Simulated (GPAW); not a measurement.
# A resonance of the B K edge of BP (F-43m) against bond length

The cell was scaled uniformly, with the atoms at fixed fractional places, and the B K spectrum of atom 2 (4 P at 1.97 Å (tetrahedral, site symmetry -43m) at V × 1) was computed each time (GPAW, LDA, full core hole (charged cell), 12-atom cell with 5.6 Å between holes, 5×5×5 k points, dipole transitions, Gaussian full width 0.9 eV up to 4 eV, rising linearly to 3.5 eV at 25 eV). One of the maxima over 12 eV that can be followed through the series is drawn at random; its energy counts from each run's own zero, the lowest empty level, and is refined by a parabola through three grid points.

| volume | nearest distance R (Å) | maximum (eV) |
| --- | --- | --- |
| V × 0.94 | 1.925 | ? |
| V × 0.97 | 1.945 | 16.40 |
| V × 1 | 1.965 | 15.90 |
| V × 1.03 | 1.984 | 15.42 |
| V × 1.06 | 2.004 | 14.96 |

Question: A scattering resonance should follow E = a + b/R². Fit this to the given rows and predict the maximum at V × 0.94.

With x = 1/R²: 0.26434, 0.25899, 0.25405 and 0.24900 Å⁻², mean 0.25660; the mean of E is 15.670 eV. Σ(x − x̄)(E − Ē) = 0.01223 and Σ(x − x̄)² = 0.0001299, so b = 94.2 eV Å² and a = 15.670 − 94.2 × 0.25660 = -8.50 eV. The line passes the given rows within 0.01 eV. At R = 1.925 Å, x = 0.26986 and E = 16.92 eV. The run gives 16.92 eV: the extrapolation misses by -0.00 eV, against a total move of 1.96 eV over the series. The offset a shouldn't be read as the rule's energy origin: the zero itself moves with volume. Over so small a range of R any smooth trend fits this form. The holes are only 5.6 Å apart, so the shape is probably not converged with cell size; no larger cell was run here. The mesh is coarse (0.27 Å⁻¹ between points), so small maxima may be mesh ripples.

Measured cost of this study's runs, whether or not they are used above (GPAW, LDA, BP, cutoff 430 eV), all on 4 MPI ranks of Intel Xeon Platinum 8488C (Sapphire Rapids), shared host:

| run | atoms | k-mesh | spectrum's k-mesh | empty bands | core hole | wall time |
| --- | --- | --- | --- | --- | --- | --- |
| SCF | 2 | 9×9×9 | – | – | – | 3.5 s |
| core-level spectrum | 12 | 3×4×4 | 5×5×5 | 86 | FCH | 52 s |
| core-level spectrum | 12 | 3×4×4 | 5×5×5 | 81 | FCH | 48 s |
| core-level spectrum | 12 | 3×4×4 | 5×5×5 | 84 | FCH | 52 s |
| core-level spectrum | 12 | 3×4×4 | 5×5×5 | 89 | FCH | 54 s |
| core-level spectrum | 12 | 3×4×4 | 5×5×5 | 91 | FCH | 51 s |

[Hosts, paths, dates, database ids (printed as entryN), source tags and the programs' standing remarks are cut or masked in the printed files.]

[Lists of maxima count a maximum above −3 eV only where it reaches 4 % of the highest in the window and stands out from its surroundings by 2 % of it (1.5 % where it reaches 55 %); shoulders and weaker maxima are passed over, and of the rest the first, up to two pre-edge ones and the few strongest are named.]
